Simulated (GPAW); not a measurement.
**Cost against accuracy in the optics of KZnF3**

Aim: to see which settings the spectrum of KZnF3 depends on, and what each costs.

Program: GPAW 26.7.0. Level of theory: DFT, LDA, plane-wave PAW (GPAW data sets), scalar-relativistic, RPA, optical limit. Results are calculated unless marked as measured.

## (1) Set-up

The structure is cubic, space group Pm-3m (No. 221). The conventional cell has a = 4.050 Å, b = 4.050 Å, c = 4.050 Å, α = 90.00°, β = 90.00°, γ = 90.00°. Zn has 6 F at 2.02 Å nearest. Nearest to K lie 12 F at 2.86 Å. F has 2 Zn at 2.02 Å and 4 K at 2.86 Å nearest. Farther neighbours and most contacts between anions are not listed.

## (2) Ground state

The self-consistent density comes first; it also tells whether there is a gap, which decides the occupations and the need for a Drude term.

This step: DFT, LDA, plane-wave PAW (GPAW data sets), scalar-relativistic, ground state (GPAW 26.7.0).

gs.py

```python
from ase import Atoms
from ase.dft.bandgap import bandgap
from gpaw import GPAW, PW, FermiDirac

atoms = Atoms(['Zn', 'K', 'F', 'F', 'F'],
              cell=[[4.050000000000, 0.000000000000, 0.000000000000],
                    [0.000000000000, 4.050000000000, 0.000000000000],
                    [0.000000000000, 0.000000000000, 4.050000000000]],
              scaled_positions=[[0.500000000000, 0.500000000000, 0.500000000000],
                                [0.000000000000, 0.000000000000, 0.000000000000],
                                [0.500000000000, 0.000000000000, 0.500000000000],
                                [0.000000000000, 0.500000000000, 0.500000000000],
                                [0.500000000000, 0.500000000000, 0.000000000000]],
              pbc=[True, True, True])
atoms.calc = GPAW(mode=PW(500), xc='LDA', kpts={'size': (6, 6, 6), 'gamma': True},
                  occupations=FermiDirac(0.05), maxiter=150, txt='gs.txt')
print('energy (eV)', atoms.get_potential_energy())
print('Fermi level (eV)', atoms.calc.get_fermi_level())
print('valence electrons', atoms.calc.get_number_of_electrons())
print('gap (eV)', bandgap(atoms.calc, output=None)[0])
print('direct gap (eV)', bandgap(atoms.calc, direct=True, output=None)[0])
atoms.calc.write('gs.gpw')
```

Run with:

```console
> OMP_NUM_THREADS=1 python gs.py
```

Numbers of over 12 decimals in the logs are rounded to 6 here.

The program printed:

```text
__  _  _
 | _ |_)|_||  |
 |__||  | ||/\| - 26.7.0

Versions:
  Python: 3.12.14
  ASE:    3.29.0
  Numpy:  2.5.5
  Scipy:  1.18.1
  Libxc:  7.0.0

Input parameters:
  mode=PW(ecut=500.0),
  kpts=MonkhorstPack(size=(6, 6, 6), gamma=True),
  maxiter=150,
  occupations=Occupations(name='fermi-dirac', width=0.05, fixmagmom=False),
  xc=XC(name='LDA')

Diagonalizing LCAO Hamiltonian
Converting LCAO to pw mode
   .---------.
[...]
|         24 |        10.356 |     0.000 |
|         25 |        14.793 |     0.000 |

Gap: 3.562 eV
Transition (v -> c):
  (s=0, k=19, n=20, [0.50, 0.50, 0.50]) -> (s=0, k=0, n=21, [0.00, 0.00, 0.00])
Direct/indirect transitions are different
Direct gap: 5.389 eV
Transition at: (s=0, k=0, n=20, [0.00, 0.00, 0.00])

--- standard output ---
energy (eV) -22.943777
Fermi level (eV) 3.199282
valence electrons 42.0
gap (eV) 3.562087
direct gap (eV) 5.388519
[key lines of the parts left out:]
Converged in 10 steps
Free energy:     -22.943777
dipole moment: (-26.795332, -26.795332, -26.795332)  # |e|*Ang
```

Wall time 14 s (1 thread of Arm Neoverse V2, shared host); peak memory 0.16 GiB.

Read-outs, printed or worked out from the files:

```
energy                 : -22.94 eV
Fermi energy           : 3.199 eV
gap on the k-mesh      : 3.562 eV
direct gap on the mesh : 5.389 eV
electrons              : 42
```

There is a gap, 3.56 eV on this mesh (points off the mesh can give less), so no carriers' term is needed.

## (3) Bands for the response

The response needs many more empty bands than the density does.

This step: DFT, LDA, plane-wave PAW (GPAW data sets), scalar-relativistic, bands at fixed density (GPAW 26.7.0).

nscf.py

```python
from ase.dft.bandgap import bandgap
from gpaw import GPAW, FermiDirac

calc = GPAW('gs.gpw').fixed_density(kpts={'size': (8, 8, 8), 'gamma': True}, nbands=51, convergence={'bands': 45},
                                    occupations=FermiDirac(0.001), txt='nscf.txt')
print('gap (eV)', bandgap(calc, output=None)[0])
print('direct gap (eV)', bandgap(calc, direct=True, output=None)[0])
print('top band over the Fermi level (eV)', min(calc.get_eigenvalues(kpt=k)[44] for k in range(len(calc.get_ibz_k_points()))) - calc.get_fermi_level())
calc.write('full.gpw', mode='all')
```

Run with:

```console
> OMP_NUM_THREADS=1 python nscf.py
```

The program printed:

```text
Diagonalizing LCAO Hamiltonian
Converting LCAO to pw mode
convergence criteria:
- Maximum integral of absolute [eigenst]ate change: 4e-08 eV^2 / valence electron
maximum number of iterations: 150

SCF iterations
|iter     |      energy | eigst |  dens |
|iter:   1||             | +3.40 |       |
|iter:   2||             | +2.24 |       |
|iter:   3||             | +1.59 |       |
[...]
|iter:  13||             | -6.72 |       |
|iter:  14||             | -7.16 |       |
|iter:  15||             | -7.62c|       |
SCF steps: 15
  __  _  _
 | _ |_)|_||  |
 |__||  | ||/\| - 26.7.0

Versions:
  Python: 3.12.14
  ASE:    3.29.0
  Numpy:  2.5.5
  Scipy:  1.18.1
  Libxc:  7.0.0

Input parameters:
  mode=PW(ecut=500.0),
  convergence={'bands': 45},
  gpts=array([21, 21, 21]),
  kpts=MonkhorstPack(size=(8, 8, 8), gamma=True),
  maxiter=150,
  nbands=51,
  occupations=Occupations(name='fermi-dirac', width=0.001, fixmagmom=False),
  parallel={},
  xc=XC(name='LDA')

--- standard output ---
gap (eV) 3.562087
direct gap (eV) 5.388519
top band over the Fermi level (eV) 24.505282
```

It took 59 s on 1 thread; peak memory 0.22 GiB.

## (4) Dielectric function, RPA

Local fields let the induced charge screen the field inside the cell, which as a rule lowers ε, most along directions where the density is uneven.

This step: DFT, LDA, plane-wave PAW (GPAW data sets), scalar-relativistic, RPA, optical limit (GPAW 26.7.0).

df.py

```python
from gpaw.response.df import DielectricFunction

df = DielectricFunction('full.gpw', frequencies={'type': 'nonlinear', 'domega0': 0.03, 'omega2': 8},
                        ecut=50,
                        eta=0.15,
                        nbands=45,
                        txt='df.txt')
for direction in ['x']:
    df.get_dielectric_function(xc='RPA', direction=direction, filename=f'df_{direction}.csv')
```

Run with:

```console
> OMP_NUM_THREADS=1 python df.py
```

The program printed:

```text
Using integrator: PointIntegrator
NonLinearFrequencyDescriptor(from 0.000 to 56.140 eV, 480 points)
Nonperiodic BCs:  [False False False]
Using integrator: PointIntegrator
NonLinearFrequencyDescriptor(from 0.000 to 56.140 eV, 480 points)
Nonperiodic BCs:  [False False False]

Calculating chi0 body with:
    Ground state adapter containing:
    Number of spins: 1
    Number of kpoints: 512
    Number of irreducible kpoints: 35
    Number of completely occupied states: 21
    Number of partially occupied states: 21

    Linear response parametrization:
    q_c: [0.0, 0.0, 0.0]
[...]
Calculating chi0 optical extensions with:
    Ground state adapter containing:
    Number of spins: 1
    Number of kpoints: 512
    Number of irreducible kpoints: 35
    Number of completely occupied states: 21
    Number of partially occupied states: 21

    Linear response parametrization:
    Number of frequency points: 480
    Planewave cutoff: 50.0
    Number of bands: 45
    Number of planewaves: 57
    Broadening (eta): 0.15
Integrating chi0 head and wings.

Symmetries of q_c:
    Direct symmetries (Uq -> q): 48
    Indirect symmetries (TUq -> q): 0
In total 48 allowed symmetries.

35 groups of equivalent kpoints. 93.1640625% reduction.

Integral kind: spectral function wings
```

Elapsed: 9.9 s, on 1 thread; peak memory 0.32 GiB.

Numbers from this step:

| Quantity | Value |
| --- | --- |
| electronic dielectric constant ε∞, mean over x, y and z (by symmetry where fewer were run) | 2.312 |
| main peak of Im epsilon, first axis | 12.96 eV |

The Im ε, E ∥ x has structure finer than the step of the table below, so its rows give means over 0.5 eV, whole bins alone (the curve runs from 0 to 19.9 eV). Peaks (eV: height): 6.71: 1.31, 7.27: 1.79, 10.81: 1.77, 12.92: 1.95, 15.25: 1.73.

Values under the direct gap are tails of Lorentzian lines. The Im ε, E ∥ x by photon energy; means over each step:

```
photon energy (eV)  Im ε, E ∥ x
               0.5      0.00178
               1.0      0.00365
               1.5      0.00571
               2.0      0.00809
               2.5       0.0110
               3.0       0.0148
               3.5       0.0201
               4.0       0.0283
               4.5       0.0437
               5.0       0.0895
               5.5        0.364
               6.0        0.747
               6.5         1.14
               7.0         1.24
               7.5         1.47
               8.0         1.34
               8.5         1.20
               9.0         1.02
               9.5         1.05
              10.0         1.12
              10.5         1.48
              11.0         1.63
              11.5         1.24
              12.0        0.966
              12.5         1.27
              13.0         1.82
              13.5         1.55
              14.0         1.31
              14.5         1.36
              15.0         1.64
              15.5         1.67
              16.0         1.43
              16.5         1.38
              17.0         1.27
              17.5         1.06
              18.0        0.959
              18.5        0.921
              19.0        0.862
              19.5        0.887
```

## (5) Broadening, 0.02 eV

The broadening is typed; it stands in for lifetimes and for the finite mesh, and it sets peak heights.

df.py: that of step 4 with these lines changed.

```diff
@@ -4,3 +4,3 @@
                         ecut=50,
-                        eta=0.15,
+                        eta=0.02,
                         nbands=45,
```

Run with:

```console
> OMP_NUM_THREADS=1 python df.py
```

The program printed:

```text
Using integrator: PointIntegrator
NonLinearFrequencyDescriptor(from 0.000 to 56.140 eV, 480 points)
Nonperiodic BCs:  [False False False]
Using integrator: PointIntegrator
NonLinearFrequencyDescriptor(from 0.000 to 56.140 eV, 480 points)
Nonperiodic BCs:  [False False False]

Calculating chi0 body with:
    Ground state adapter containing:
    Number of spins: 1
    Number of kpoints: 512
    Number of irreducible kpoints: 35
    Number of completely occupied states: 21
    Number of partially occupied states: 21

    Linear response parametrization:
    q_c: [0.0, 0.0, 0.0]
[...]
Calculating chi0 optical extensions with:
    Ground state adapter containing:
    Number of spins: 1
    Number of kpoints: 512
    Number of irreducible kpoints: 35
    Number of completely occupied states: 21
    Number of partially occupied states: 21

    Linear response parametrization:
    Number of frequency points: 480
    Planewave cutoff: 50.0
    Number of bands: 45
    Number of planewaves: 57
    Broadening (eta): 0.02
Integrating chi0 head and wings.

Symmetries of q_c:
    Direct symmetries (Uq -> q): 48
    Indirect symmetries (TUq -> q): 0
In total 48 allowed symmetries.

35 groups of equivalent kpoints. 93.1640625% reduction.

Integral kind: spectral function wings
```

Wall time 10 s (1 thread); peak memory 0.32 GiB.

The sum runs over mesh points 0.19 Å⁻¹ apart with no interpolation, so peaks are partly noise of the mesh and static values carry its error.

The Im ε has structure finer than the step of the table below, so its rows give means over 0.5 eV, whole bins alone (the curve runs from 0 to 19.9 eV). Peaks (eV: height): base run 6.71: 1.31, 7.27: 1.79, 10.81: 1.77, 12.92: 1.95, 15.25: 1.73; broadening, 0.02 eV 6.49: 2.12, 6.76: 2.65, 7.27: 4.00, 7.73: 2.05, 10.74: 2.46, 12.92: 2.79, 15.54: 1.93.

The runs together. Table of Im ε by photon energy; means over each step:

```
photon energy (eV)  base run  broadening, 0.02 eV
               0.5   0.00178               2.4e-4
               1.0   0.00365               4.9e-4
               1.5   0.00571               7.6e-4
               2.0   0.00809              0.00108
               2.5    0.0110              0.00147
               3.0    0.0148              0.00197
               3.5    0.0201              0.00268
               4.0    0.0283              0.00379
               4.5    0.0437              0.00587
               5.0    0.0895               0.0131
               5.5     0.364                0.329
               6.0     0.747                0.725
               6.5      1.14                 1.32
               7.0      1.24                 1.22
               7.5      1.47                 1.59
               8.0      1.34                 1.36
               8.5      1.20                 1.27
               9.0      1.02                0.921
               9.5      1.05                 1.05
              10.0      1.12                 1.04
              10.5      1.48                 1.58
              11.0      1.63                 1.78
              11.5      1.24                 1.24
              12.0     0.966                0.830
              12.5      1.27                 1.20
              13.0      1.82                 2.05
              13.5      1.55                 1.58
              14.0      1.31                 1.27
              14.5      1.36                 1.32
              15.0      1.64                 1.74
              15.5      1.67                 1.76
              16.0      1.43                 1.43
              16.5      1.38                 1.38
              17.0      1.27                 1.31
              17.5      1.06                 1.05
              18.0     0.959                0.933
              18.5     0.921                0.925
              19.0     0.862                0.818
              19.5     0.887                0.866
```

ε∞ stays at 2.31, at about the same cost with the bands' step included (this step alone took 10 s, against 9.9 s).

## (6) Scissors of 0.5 eV

The gap is opened by hand; the transitions move up and the static response falls.

df.py: that of step 5 with these lines changed.

```diff
@@ -4,4 +4,5 @@
                         ecut=50,
-                        eta=0.02,
+                        eta=0.15,
                         nbands=45,
+                        eshift=0.5,
                         txt='df.txt')
```

Run with:

```console
> OMP_NUM_THREADS=1 python df.py
```

The program printed:

```text
Using integrator: PointIntegrator
NonLinearFrequencyDescriptor(from 0.000 to 56.140 eV, 480 points)
Nonperiodic BCs:  [False False False]
Using integrator: PointIntegrator
NonLinearFrequencyDescriptor(from 0.000 to 56.140 eV, 480 points)
Nonperiodic BCs:  [False False False]

Calculating chi0 body with:
    Ground state adapter containing:
    Number of spins: 1
    Number of kpoints: 512
    Number of irreducible kpoints: 35
    Number of completely occupied states: 21
    Number of partially occupied states: 21

    Linear response parametrization:
    q_c: [0.0, 0.0, 0.0]
[...]
Calculating chi0 optical extensions with:
    Ground state adapter containing:
    Number of spins: 1
    Number of kpoints: 512
    Number of irreducible kpoints: 35
    Number of completely occupied states: 21
    Number of partially occupied states: 21

    Linear response parametrization:
    Number of frequency points: 480
    Planewave cutoff: 50.0
    Number of bands: 45
    Number of planewaves: 57
    Broadening (eta): 0.15
Integrating chi0 head and wings.

Symmetries of q_c:
    Direct symmetries (Uq -> q): 48
    Indirect symmetries (TUq -> q): 0
In total 48 allowed symmetries.

35 groups of equivalent kpoints. 93.1640625% reduction.

Integral kind: spectral function wings
```

Elapsed: 9.8 s, on 1 thread; peak memory 0.32 GiB.

Read-outs, printed or worked out from the files:

```
electronic dielectric constant ε∞, mean over x, y and z (by symmetry where fewer were run) : 2.259
main peak of Im epsilon, first axis                                                        : 13.46 eV
```

The Im ε has structure finer than the step of the table below, so its rows give means over 1 eV, whole bins alone (the curve runs from 0 to 19.9 eV). Peaks (eV: height): base run 6.7: 1.31, 7.3: 1.79, 10.8: 1.77, 12.9: 1.95, 15.2: 1.73; scissors of 0.5 eV 7.2: 1.30, 7.7: 1.77, 11.3: 1.78, 13.4: 1.96, 15.7: 1.73.

The runs together. Table of Im ε by photon energy; means over each step:

```
photon energy (eV)  base run  scissors of 0.5 eV
                 1   0.00368             0.00308
                 2   0.00816             0.00671
                 3    0.0150              0.0118
                 4    0.0291              0.0210
                 5     0.113              0.0470
                 6     0.757               0.390
                 7      1.32                1.03
                 8      1.32                1.43
                 9      1.07                1.19
                10      1.16                1.04
                11      1.55                1.46
                12      1.04                1.24
                13      1.67                1.34
                14      1.35                1.56
                15      1.61                1.39
                16      1.45                1.63
                17      1.26                1.38
                18     0.970                1.07
                19     0.883               0.912
```

ε∞ goes from 2.31 to 2.26 and the main peak goes from 13.0 to 13.5 eV, at about the same cost with the bands' step included (this step alone took 9.8 s, against 9.9 s).

## (7) One more variant

In this try the input is made faulty on purpose, to show what that does.

This step: DFT, LDA, plane-wave PAW (GPAW data sets), scalar-relativistic, linear-response TDDFT with the alda2 kernel, optical limit (GPAW 26.7.0).

df.py

```python
from gpaw.response.df import DielectricFunction

df = DielectricFunction('full.gpw', frequencies={'type': 'nonlinear', 'domega0': 0.03, 'omega2': 8},
                        ecut=50,
                        eta=0.15,
                        nbands=45,
                        txt='df.txt')
for direction in ['x']:
    df.get_dielectric_function(xc='ALDA2', direction=direction, filename=f'df_{direction}.csv')
```

Run with:

```console
> OMP_NUM_THREADS=1 python df.py
```

The program printed:

```text
Using integrator: PointIntegrator
NonLinearFrequencyDescriptor(from 0.000 to 56.140 eV, 480 points)
Nonperiodic BCs:  [False False False]
Using integrator: PointIntegrator
NonLinearFrequencyDescriptor(from 0.000 to 56.140 eV, 480 points)
Nonperiodic BCs:  [False False False]

Calculating chi0 body with:
    Ground state adapter containing:
    Number of spins: 1
    Number of kpoints: 512
    Number of irreducible kpoints: 35
    Number of completely occupied states: 21
    Number of partially occupied states: 21

    Linear response parametrization:
    q_c: [0.0, 0.0, 0.0]
    Number of frequency points: 480
    Planewave cutoff: 50.0
    Number of bands: 45
    Number of planewaves: 57
    Broadening (eta): 0.15

Integrating chi0 body.

Symmetries of q_c:
    Direct symmetries (Uq -> q): 48
    Indirect symmetries (TUq -> q): 0
In total 48 allowed symmetries.

35 groups of equivalent kpoints. 93.1640625% reduction.

Integral kind: spectral function

Calculating chi0 optical extensions with:
    Ground state adapter containing:
    Number of spins: 1
    Number of kpoints: 512
    Number of irreducible kpoints: 35
    Number of completely occupied states: 21
    Number of partially occupied states: 21

    Linear response parametrization:
    Number of frequency points: 480
    Planewave cutoff: 50.0
    Number of bands: 45
    Number of planewaves: 57
    Broadening (eta): 0.15
Integrating chi0 head and wings.

Symmetries of q_c:
    Direct symmetries (Uq -> q): 48
    Indirect symmetries (TUq -> q): 0
In total 48 allowed symmetries.

35 groups of equivalent kpoints. 93.1640625% reduction.

Integral kind: spectral function wings

--- standard output ---
[traceback left out]
AssertionError
```

The job ended after 9.7 s (1 thread; peak memory 0.32 GiB).

The run ended with an error.

The fault put into the input: a kernel that the program lacks.

The cure is a kernel that the program knows, such as RPA or ALDA.

[end of part 1 of 2]

[Machine, clock and banner lines and Python warnings are left out of the logs.]

[Logs are printed without paths, hosts, clocks, repeated set-up lines and the standing remarks that a program may print on its own settings, such as how far it seeks lower states.]

[Hosts, paths, dates, database ids (printed as entryN), source tags and the programs' standing remarks are cut or masked in the printed files.]
